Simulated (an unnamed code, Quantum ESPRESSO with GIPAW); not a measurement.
# From a field gradient to a quadrupolar line: 27Al in RbAlF4

A plane-wave PAW calculation (PBEsol, the unnamed code) gives this electric field gradient, in 10²¹ V/m² and Cartesian axes, at one Al site of RbAlF4 (atom 2; AlF6; site symmetry 4/mmm):

```
      1.2641        0.0000        0.0000
      0.0000        1.2641        0.0000
      0.0000        0.0000       -2.5283
```

27Al has spin 5/2, Q = 0.1466 barn and |γ|/2π = 11.1031 MHz/T. The cell is the P4/mmm form of a database entry, atoms relaxed, static and at 0 K. 

**Task.** Find C_Q, η_Q and ν_Q, and the shift and width of the central transition under fast MAS at 9.4 T and 18.8 T.

1. The tensor is symmetric and traceless. Its eigenvalues, ordered by size, are V_xx = 1.2641, V_yy = 1.2641 and V_zz = -2.5283.

2. η_Q = (V_xx − V_yy)/V_zz = 0.000.

3. C_Q = eQV_zz/h. One unit of 10²¹ V/m² with one barn gives 24.18 MHz, so C_Q = 24.18 × 0.1466 × −2.5283 = -8.962 MHz. A spectrum shows its size, not its sign.

4. ν_Q = 3C_Q/[2I(2I−1)] = 1.344 MHz in size, and P_Q = |C_Q|√(1 + η²/3) = 8.962 MHz.

5. The resonances lie at ν0 = 104.37 and 208.74 MHz, so ν_Q/ν0 is 0.013 at most and second order holds. The centre of gravity moves by δ_Q = −(3/40)(P_Q/ν0)² F × 10⁶ ppm, with F = [I(I+1) − 3/4]/[I²(2I−1)²] = 0.08: -44.2 ppm at 9.4 T and -11.1 ppm at 18.8 T.

6. Summing the second-order term over orientations gives a full width of 94.8 ppm (9.9 kHz) and 23.7 ppm (4.9 kHz). In ppm both fall as 1/B²: (9.4/18.8)² = 0.250. The spinning rate must pass the static width for this shape to show cleanly.

The run (unnamed code, SCF and fields at the nuclei, PBEsol, RbAlF4, 6 atoms, k-mesh 5×5×3, cutoff 420 eV) took 1.4 s on 4 threads of Arm Neoverse V1, shared host.

[Banner, clock, file and message-heading lines were taken out of the pw.x and gipaw.x logs.]

[Logs are printed without paths, hosts, clocks, repeated set-up lines and the standing remarks that a program may print on its own settings, such as how far it seeks lower states.]

[Hosts, paths, dates, database ids (printed as entryN), source tags and the programs' standing remarks are cut or masked in the printed files.]

[This study's Quantum ESPRESSO runs used a patched development version (8.0dev).]
